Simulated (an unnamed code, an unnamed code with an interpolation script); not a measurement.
## CaMoO4 (I4_1/a): quasiparticle bands by Wannier interpolation

Wanted: quasiparticle gap and band widths of CaMoO4 (I4_1/a) over the whole zone.

Program: the unnamed code. Level of theory: LDA, Wannier functions and G0W0, plane waves, PAW. Results are calculated unless marked as measured.

**Experimental background.**

- Gap 4.5 ± 0.05 eV: direct optical gap from absorption edge; optical absorption; bulk crystal (thin platelet cleaved from flux-grown single crystal) (“The high-pressure behavior of CaMoO4”, 2017, arxiv:1709.09825).

Report form: the programs' logs are mostly left out.

## 1. Set-up

Symmetry: I4_1/a, No. 88, tetragonal system. The conventional cell has a = 5.224 Å, b = 5.224 Å, c = 11.428 Å, α = 90.00°, β = 90.00°, γ = 90.00°. Nearest to Ca lie 8 O at 2.44 to 2.47 Å. Nearest to Mo lie 4 O at 1.77 Å. Nearest to O lie 1 Mo at 1.77 Å and 2 Ca at 2.44 to 2.47 Å. Farther neighbours and most contacts between anions are not listed.

As a file:

```cif
data_structure
_symmetry_space_group_name_H-M 'I4_1/a:1'
_symmetry_Int_Tables_number 88
_cell_length_a 5.2236
_cell_length_b 5.2236
_cell_length_c 11.4285
_cell_angle_alpha 90.000
_cell_angle_beta 90.000
_cell_angle_gamma 90.000
_cell_volume 311.84
loop_
_atom_site_label
_atom_site_type_symbol
_atom_site_symmetry_multiplicity
_atom_site_Wyckoff_symbol
_atom_site_fract_x
_atom_site_fract_y
_atom_site_fract_z
_atom_site_occupancy
Ca1 Ca 4 a 0.00000 0.50000 0.25000 1
Mo1 Mo 4 b 0.50000 0.00000 0.25000 1
O1 O 16 f 0.64806 0.24336 0.33440 1
```

The cell and positions come from the Crystallography Open Database and are kept as given unless a step says otherwise.

## 2. LDA bands

The cheap functional maps the bands first; the places of the edges decide which points the dearer methods must see.

This step: DFT, LDA, plane waves, PAW; PAW set soft_1.

input.yaml

```yaml
crystal:
  lattice:
    - [-2.6118, 2.6118, 5.71425]
    - [2.6118, -2.6118, 5.71425]
    - [2.6118, 2.6118, -5.71425]
  atoms:
    - { symbol: Ca, position: [0.75, 0.25, 0.5] }
    - { symbol: Ca, position: [0.0, 0.0, 0.0] }
    - { symbol: Mo, position: [0.25, 0.75, 0.5] }
    - { symbol: Mo, position: [0.5, 0.5, 0.0] }
    - { symbol: O, position: [0.57776, 0.98246, 0.89142] }
    - { symbol: O, position: [0.73246, 0.34104, 0.9047] }
    - { symbol: O, position: [0.09104, 0.68634, 0.10858] }
    - { symbol: O, position: [0.43634, 0.82776, 0.0953] }
    - { symbol: O, position: [0.17224, 0.26754, 0.60858] }
    - { symbol: O, position: [0.01754, 0.90896, 0.5953] }
    - { symbol: O, position: [0.65896, 0.56366, 0.39142] }
    - { symbol: O, position: [0.31366, 0.42224, 0.4047] }
kpoints:
  mp_grid: { grid: [4, 4, 4] }
  band_path:
    path:
      - [[0.0, 0.0, 0.0], [0.0, 0.0, 0.5], [0.25, 0.25, 0.25], [0.0, 0.5, 0.0], [0.0, 0.0, 0.0], [0.5, 0.5, -0.5], [0.30222776, 0.69777224, -0.30222776]]
      - [[-0.30222776, 0.30222776, 0.30222776], [0.0, 0.0, 0.0]]
      - [[0.0, 0.0, 0.5], [-0.10445551, 0.10445551, 0.5]]
      - [[0.5, 0.5, -0.10445551], [0.5, 0.5, -0.5]]
    npoints: 10
hamiltonian:
  xc: lda
  pseudopotentials: { kind: paw, paw: { folder: soft_1 }, xc_functional: pbe }
scf:
  occupations: { method: fermi_dirac, width: 0.02 }
  n_extra_bands: 82
output:
  eigenvalues: true
  forces: true
  stress: true
  fatbands: true
  write_density: true
  write_potential: true
  elf: true
  volumetric_format: npy
```

Command:

```console
dft run input.yaml --threads 2 --pin off --max-ram 92160MiB --backend cuda --events-out ev --progress --plain --runs-dir out --devices 1 --max-vram 13GiB
```

Elapsed: 13 s, on 1 × NVIDIA H100 80GB HBM3 (shared by 6 runs) with 2 threads of AMD EPYC 7R13 (Zen 3), shared host; peak memory 1.1 GiB.

Numbers from this step:

- pressure: -5.013 GPa
- filled bands: 48
- gap: 3.415 eV
- valence top at: Γ
- conduction bottom at: Γ
- least direct gap: 3.415 eV

The gap is direct, at Γ. The pressure of -5 GPa says that this functional would shrink the cell; it is kept.

The electronic bands at the labelled points (eV, zero at the top of the highest nominally filled band):

| point | band 45 | band 46 | band 47 | band 48 | band 49 | band 50 | band 51 | band 52 |
| --- | --- | --- | --- | --- | --- | --- | --- | --- |
| Γ | -0.70 | -0.33 | 0.00 | 0.00 | 3.41 | 3.84 | 4.18 | 4.22 |
| halfway | -0.53 | -0.46 | -0.45 | -0.18 | 3.63 | 4.02 | 4.03 | 4.34 |
| X | -0.57 | -0.57 | -0.46 | -0.46 | 3.73 | 3.73 | 4.27 | 4.27 |
| halfway | -0.56 | -0.56 | -0.47 | -0.47 | 3.73 | 3.73 | 4.27 | 4.27 |
| P | -0.55 | -0.55 | -0.49 | -0.49 | 3.73 | 3.73 | 4.27 | 4.27 |
| halfway | -0.65 | -0.58 | -0.38 | -0.29 | 3.72 | 3.90 | 4.11 | 4.27 |
| N | -0.62 | -0.56 | -0.33 | -0.27 | 3.80 | 3.97 | 4.03 | 4.24 |
| halfway | -0.73 | -0.35 | -0.19 | -0.15 | 3.58 | 3.92 | 4.09 | 4.25 |
| Γ | -0.70 | -0.33 | 0.00 | 0.00 | 3.41 | 3.84 | 4.18 | 4.22 |
| halfway | -0.67 | -0.23 | -0.04 | -0.04 | 3.47 | 3.77 | 4.04 | 4.06 |
| M | -0.44 | -0.44 | -0.07 | -0.07 | 3.63 | 3.63 | 3.91 | 3.91 |
| halfway | -0.48 | -0.41 | -0.19 | -0.08 | 3.72 | 3.74 | 3.93 | 3.97 |
| S | -0.60 | -0.47 | -0.32 | -0.15 | 3.83 | 3.88 | 4.04 | 4.11 |
| jump to S0 | -0.60 | -0.47 | -0.32 | -0.15 | 3.83 | 3.88 | 4.04 | 4.11 |
| halfway | -0.54 | -0.46 | -0.25 | -0.22 | 3.62 | 3.97 | 4.10 | 4.29 |
| Γ | -0.70 | -0.33 | 0.00 | 0.00 | 3.41 | 3.84 | 4.18 | 4.22 |
| jump to X | -0.57 | -0.57 | -0.46 | -0.46 | 3.73 | 3.73 | 4.27 | 4.27 |
| halfway | -0.62 | -0.55 | -0.45 | -0.41 | 3.70 | 3.78 | 4.24 | 4.27 |
| R | -0.64 | -0.53 | -0.41 | -0.34 | 3.70 | 3.83 | 4.19 | 4.23 |
| jump to G | -0.64 | -0.53 | -0.41 | -0.34 | 3.70 | 3.83 | 4.19 | 4.23 |
| halfway | -0.43 | -0.38 | -0.21 | -0.17 | 3.71 | 3.85 | 3.96 | 4.02 |
| M | -0.44 | -0.44 | -0.07 | -0.07 | 3.63 | 3.63 | 3.91 | 3.91 |

ELF in the ac plane of the conventional cell at fractional y = 0.000, with atoms of Ca and Mo within 0.2 Å of it. It is the smooth field of the valence electrons, not physical close to the nuclei.

Ten even steps from '_' (0.01) to '@' (0.84), each cell a mean:
```
@@@@**________________--@@@@
##++..____..______..____--**
..__________________________
____________::::..__________
____..__..**%%@@##--____..__
________==@@@@@@@@##________
________--%%@@@@@@**________
____......--**##++........__
__::++**==::__....--++++--..
::--**%%%%++..__--##%%##==::
**++==####++..__--####++==**
**##==--==::____..------**##
##%%--..____________..::**%%
++--....______________..::==
......________________......
________....::::......______
________..==**##++::..______
____....::####**%%==....____
__::++++--++######====++--__
__--##%%**--==++--++%%%%++..
__::**%%##==....--**%%##==__
::..::--==::..__..--==--..::
@@##::________________..++%%
@@@@##________________==@@@@
```
Columns run along a (5.2 Å), rows up along c (11.4 Å), edges of the conventional cell, whose origin can differ from the input's. Atoms in or near the plane, at fractional coordinates: Ca at (0.50, 0.75), Ca at (0.00, 0.00), Mo at (0.50, 0.25), Mo at (0.00, 0.50).

Valence density in the ac plane of the conventional cell at fractional y = 0.000, with atoms of Ca and Mo within 0.2 Å of it. It is the smooth field of the valence electrons, not physical close to the nuclei.

Ten even steps from '0' (0.0 e/Å³) to '9' (6.8 e/Å³), each cell a mean:
```
74000000000026
10000000000001
00000000000000
00000000000000
00000123100000
00000378510000
00000267400000
00000011000000
00000000000000
00010000000000
42110000000113
96100000000149
85100000000037
21000000000002
00000000000000
00000000000000
00000134200000
00000499610000
00001378510000
00011122111000
00000000000000
00000000000000
31000000000012
85100000000037
```
Columns run along a (5.2 Å), rows up along c (11.4 Å), edges of the conventional cell, whose origin can differ from the input's. Atoms in or near the plane, at fractional coordinates: Ca at (0.50, 0.75), Ca at (0.00, 0.00), Mo at (0.50, 0.25), Mo at (0.00, 0.50).

## 3. Wannier functions (Mo:4d O:2p) on 8×8×8

Localised functions give a small Hamiltonian that interpolates between mesh points at no cost.

This step: maximally localised Wannier functions, LDA, plane waves, PAW; PAW set soft_1.

input.yaml, the sections that differ from step 2:

```yaml
kpoints:
  mp_grid: { grid: [4, 4, 4] }
scf:
  occupations: { method: fixed }
  n_extra_bands: 82
output:
  wannier:
    kmesh: [8, 8, 8]
    projections: [{ species: Mo, l: d, shell: 4 }, { species: O, l: p, shell: 2 }]
    minimise: true
    write_hr: true
    seedname: w
    conv_tol: 1.0e-06
    max_iter: 20000
    stability_check: false
    disentanglement:
      window: [1.68, 15.5]
      frozen_window: [1.68, 12.5]
      conv_tol: 1.0e-08
# crystal, hamiltonian: as in step 2
```

The job ended after 6.3 min (1 × NVIDIA H100 80GB HBM3 (shared by 6 runs) with 2 threads; peak memory 2.5 GiB; 7.8 min of CPU time).

Numbers from this step:

* gauge-invariant spread: 38.63 Å²
* diagonal spread: 0.008558 Å²
* off-diagonal spread: 1.237 Å²
* total spread: 39.87 Å²
* least projectability: 0.5363
* localisation steps: 9716
* disentanglement steps: 130
* r.m.s. interpolation error: 2.39e-4 eV
* r.m.s. error near the gap: 3.11e-4 eV

Near the gap the model misses directly solved bands by 0.3 meV r.m.s. and by 9 meV at most in the window tested. This tests the starting bands, not the corrections carried with them.

Wannier functions, by row:

| function | x (Å) | y (Å) | z (Å) | spread (Å²) | nearest atom | distance (Å) |
| --- | --- | --- | --- | --- | --- | --- |
| 1 | 2.612 | 0 | 2.857 | 1.154 | Mo3 | 0 |
| 2 | 2.612 | 0 | 2.955 | 2.076 | Mo3 | 0.098 |
| 3 | 2.612 | 0 | 2.759 | 2.076 | Mo3 | 0.098 |
| 4 | 2.612 | 0 | 2.857 | 1.191 | Mo3 | 0 |
| 5 | 2.612 | 0 | 2.857 | 1.94 | Mo3 | 0 |
| 6 | 0 | 0 | 5.714 | 1.154 | Mo4 | 0 |
| 7 | 0 | 0 | 5.616 | 2.076 | Mo4 | 0.098 |
| 8 | 0 | 0 | 5.812 | 2.076 | Mo4 | 0.098 |
| 9 | 0 | 0 | 5.714 | 1.191 | Mo4 | 0 |
| 10 | 0 | 0 | 5.714 | 1.94 | Mo4 | 0 |
| 11 | 3.365 | 1.322 | 3.92 | 1.025 | O5 | 0.112 |
| 12 | 3.469 | 1.306 | 3.797 | 0.965 | O5 | 0.095 |
| 13 | 3.381 | 1.316 | 3.809 | 0.885 | O5 | 0.047 |
| 14 | 1.29 | 3.365 | 1.063 | 1.025 | O6 | 0.112 |
| 15 | 1.295 | 3.381 | 0.952 | 0.885 | O6 | 0.047 |
| 16 | 1.305 | 3.469 | 0.94 | 0.965 | O6 | 0.095 |
| 17 | 1.858 | -1.322 | 3.92 | 1.025 | O7 | 0.112 |
| 18 | 1.754 | -1.306 | 3.797 | 0.965 | O7 | 0.095 |
| 19 | 1.843 | -1.316 | 3.809 | 0.885 | O7 | 0.047 |
| 20 | 1.322 | -0.753 | 6.777 | 1.025 | O8 | 0.112 |
| 21 | 1.316 | -0.769 | 6.666 | 0.885 | O8 | 0.047 |
| 22 | 1.306 | -0.858 | 6.654 | 0.965 | O8 | 0.095 |
| 23 | 1.858 | 1.29 | -1.063 | 1.025 | O9 | 0.112 |
| 24 | 1.754 | 1.305 | -0.94 | 0.965 | O9 | 0.095 |
| 25 | 1.843 | 1.295 | -0.952 | 0.885 | O9 | 0.047 |
| 26 | 3.934 | -0.753 | 1.795 | 1.025 | O10 | 0.112 |
| 27 | 3.928 | -0.769 | 1.905 | 0.885 | O10 | 0.047 |
| 28 | 3.918 | -0.858 | 1.917 | 0.965 | O10 | 0.095 |
| 29 | 0.753 | 1.322 | 4.652 | 1.025 | O11 | 0.112 |
| 30 | 0.858 | 1.306 | 4.774 | 0.965 | O11 | 0.095 |
| 31 | 0.769 | 1.316 | 4.762 | 0.885 | O11 | 0.047 |
| 32 | 1.29 | 0.753 | 1.795 | 1.025 | O12 | 0.112 |
| 33 | 1.295 | 0.769 | 1.905 | 0.885 | O12 | 0.047 |
| 34 | 1.305 | 0.858 | 1.917 | 0.965 | O12 | 0.095 |

Frozen up to 5.91 eV; above it the model need not follow the bands. Electronic bands along the path, in eV, zero at the valence-band top:

(Unchanged from step 2.)

The same for Kohn-Sham, solved directly:

| point | band 45 | band 46 | band 47 | band 48 | band 49 | band 50 | band 51 | band 52 |
| --- | --- | --- | --- | --- | --- | --- | --- | --- |
| Γ | -0.70 | -0.33 | 0.00 | 0.00 | 3.41 | 3.84 | 4.18 | 4.22 |
| X | -0.57 | -0.57 | -0.46 | -0.46 | 3.73 | 3.73 | 4.27 | 4.27 |
| P | -0.55 | -0.55 | -0.49 | -0.49 | 3.73 | 3.73 | 4.27 | 4.27 |
| N | -0.62 | -0.56 | -0.33 | -0.27 | 3.80 | 3.97 | 4.03 | 4.24 |
| Γ | -0.70 | -0.33 | 0.00 | 0.00 | 3.41 | 3.84 | 4.18 | 4.22 |
| M | -0.44 | -0.44 | -0.07 | -0.07 | 3.63 | 3.63 | 3.91 | 3.91 |
| S | -0.60 | -0.47 | -0.32 | -0.15 | 3.83 | 3.88 | 4.04 | 4.11 |
| S0 | -0.60 | -0.47 | -0.32 | -0.15 | 3.83 | 3.88 | 4.04 | 4.11 |
| Γ | -0.70 | -0.33 | 0.00 | 0.00 | 3.41 | 3.84 | 4.18 | 4.22 |
| X | -0.57 | -0.57 | -0.46 | -0.46 | 3.73 | 3.73 | 4.27 | 4.27 |
| R | -0.64 | -0.53 | -0.41 | -0.34 | 3.70 | 3.83 | 4.19 | 4.23 |
| G | -0.64 | -0.53 | -0.41 | -0.34 | 3.70 | 3.83 | 4.19 | 4.23 |
| M | -0.44 | -0.44 | -0.07 | -0.07 | 3.63 | 3.63 | 3.91 | 3.91 |

## 4. G0W0 at every point of the mesh: 4×4×4 mesh, 650 empty bands, screening to 150 eV, PAW set soft_1 files

Now the one-shot GW correction: screening in the RPA, then the self-energy of the levels asked for.

This step: G0W0 on LDA, plane waves, PAW; PAW set soft_1.

input.yaml, the sections that differ from step 3:

```yaml
scf:
  occupations: { method: fixed }
gw:
  n_empty_bands: 650
  ecut_chi: 150.0
  qp_bands: [v24, c8]
  screening: { model: contour_deformation }
# crystal, kpoints, hamiltonian: as in step 3
# output: removed
```

It took 5.4 min on 1 × NVIDIA H100 80GB HBM3 (shared by 6 runs) with 2 threads; peak memory 2.2 GiB.

This step gave:

| Quantity | Value |
| --- | --- |
| bands summed | 698 |
| RPA ε∞ on this mesh (eigenvalues) | 3.856, 3.856, 3.894 |
| plane waves in the screening matrix | 655 |
| q-points in the mesh | 64 |
| G0W0 gap on the mesh | 5.506 eV |
| k of the valence top | 0, 0, 0 |
| k of the conduction bottom | 0, 0, 0 |
| starting gap on the mesh | 3.415 eV |
| Z at the valence top | 0.7392 |
| Z at the conduction bottom | 0.7806 |
| least direct G0W0 gap on the computed points | 5.506 eV |

The gap on the mesh goes from 3.41 eV to 5.51 eV, a correction of +2.09 eV. Between the two edge states, bare exchange in place of the xc potential would open the gap by 10.92 eV, and correlation takes back 8.83 eV.

## 5. Interpolating the corrections

A script adds the corrections, carried to the Wannier functions and back, to the LDA levels, along the path and on a 13×13×13 mesh.

| Property | Result |
| --- | --- |
| G0W0 gap over the zone | 5.506 eV |
| valence top at | Γ |
| conduction bottom at | Γ |
| starting gap over the zone | 3.415 eV |
| least direct G0W0 gap | 5.506 eV |
| G0W0 gap on the mesh | 5.506 eV |
| valence width, start | 4.766 eV |
| valence width, G0W0 | 4.762 eV |
| gap by a rigid shift | 5.506 eV |

Levels solved directly plus the interpolated quasiparticle correction. Limits: finite bands, cutoff and mesh; no spin-orbit coupling. The quasiparticle bands at the labelled points (eV, zero at the valence-band top of each set):

| point | band 45 | band 46 | band 47 | band 48 | band 49 | band 50 | band 51 | band 52 |
| --- | --- | --- | --- | --- | --- | --- | --- | --- |
| Γ | -0.73 | -0.34 | 0.00 | 0.00 | 5.51 | 5.96 | 6.33 | 6.37 |
| halfway | -0.57 | -0.49 | -0.47 | -0.19 | 5.74 | 6.15 | 6.18 | 6.49 |
| X | -0.61 | -0.61 | -0.49 | -0.49 | 5.88 | 5.88 | 6.41 | 6.41 |
| halfway | -0.60 | -0.60 | -0.51 | -0.51 | 5.88 | 5.88 | 6.41 | 6.41 |
| P | -0.59 | -0.59 | -0.53 | -0.53 | 5.88 | 5.88 | 6.41 | 6.41 |
| halfway | -0.70 | -0.62 | -0.41 | -0.30 | 5.87 | 6.04 | 6.25 | 6.41 |
| N | -0.66 | -0.60 | -0.35 | -0.28 | 5.92 | 6.11 | 6.17 | 6.36 |
| halfway | -0.77 | -0.37 | -0.20 | -0.17 | 5.69 | 6.05 | 6.23 | 6.39 |
| Γ | -0.73 | -0.34 | 0.00 | 0.00 | 5.51 | 5.96 | 6.33 | 6.37 |
| halfway | -0.70 | -0.23 | -0.04 | -0.04 | 5.56 | 5.89 | 6.17 | 6.21 |
| M | -0.46 | -0.46 | -0.07 | -0.07 | 5.74 | 5.74 | 6.04 | 6.04 |
| halfway | -0.51 | -0.44 | -0.20 | -0.07 | 5.83 | 5.86 | 6.06 | 6.10 |
| S | -0.64 | -0.51 | -0.34 | -0.14 | 5.95 | 6.01 | 6.18 | 6.23 |
| jump to S0 | -0.64 | -0.51 | -0.34 | -0.14 | 5.95 | 6.01 | 6.18 | 6.23 |
| halfway | -0.56 | -0.49 | -0.26 | -0.23 | 5.73 | 6.10 | 6.24 | 6.43 |
| Γ | -0.73 | -0.34 | 0.00 | 0.00 | 5.51 | 5.96 | 6.33 | 6.37 |
| jump to X | -0.61 | -0.61 | -0.49 | -0.49 | 5.88 | 5.88 | 6.41 | 6.41 |
| halfway | -0.67 | -0.59 | -0.48 | -0.43 | 5.85 | 5.92 | 6.39 | 6.41 |
| R | -0.69 | -0.57 | -0.43 | -0.36 | 5.85 | 5.98 | 6.34 | 6.38 |
| jump to G | -0.69 | -0.57 | -0.43 | -0.36 | 5.85 | 5.98 | 6.34 | 6.38 |
| halfway | -0.47 | -0.40 | -0.21 | -0.17 | 5.85 | 5.96 | 6.10 | 6.14 |
| M | -0.46 | -0.46 | -0.07 | -0.07 | 5.74 | 5.74 | 6.04 | 6.04 |

The same for LDA:

(Unchanged from step 3.)

Minima of the lowest conduction band, from levels solved directly at the displaced points, plus the interpolated correction; masses are left empty at degenerate points, on flat bands and where the interpolated correction rules the curvature; G0W0 masses are rough. Conduction valleys, by row:

| point | k (reciprocal lattice) | valleys in the zone | G0W0 level above the valence top (eV) | LDA level above the valence top (eV) | G0W0 principal masses (m_e) | LDA principal masses (m_e) |
| --- | --- | --- | --- | --- | --- | --- |
| Γ | 0.000 0.000 0.000 | 1 | 5.506 | 3.415 | 1.822 1.822 5.110 | 1.935 1.935 5.301 |

[end of part 1 of 2]

[Paths, hosts, dates, memory and timing lines, banners, echoed tables and standing remarks are left out of the program output.]

[Logs are printed without paths, hosts, clocks, repeated set-up lines and the standing remarks that a program may print on its own settings, such as how far it seeks lower states.]

[Runs of the session that timed out or met a known fault of the program may be left out.]

[Hosts, paths, dates, database ids (printed as entryN), source tags and the programs' standing remarks are cut or masked in the printed files.]
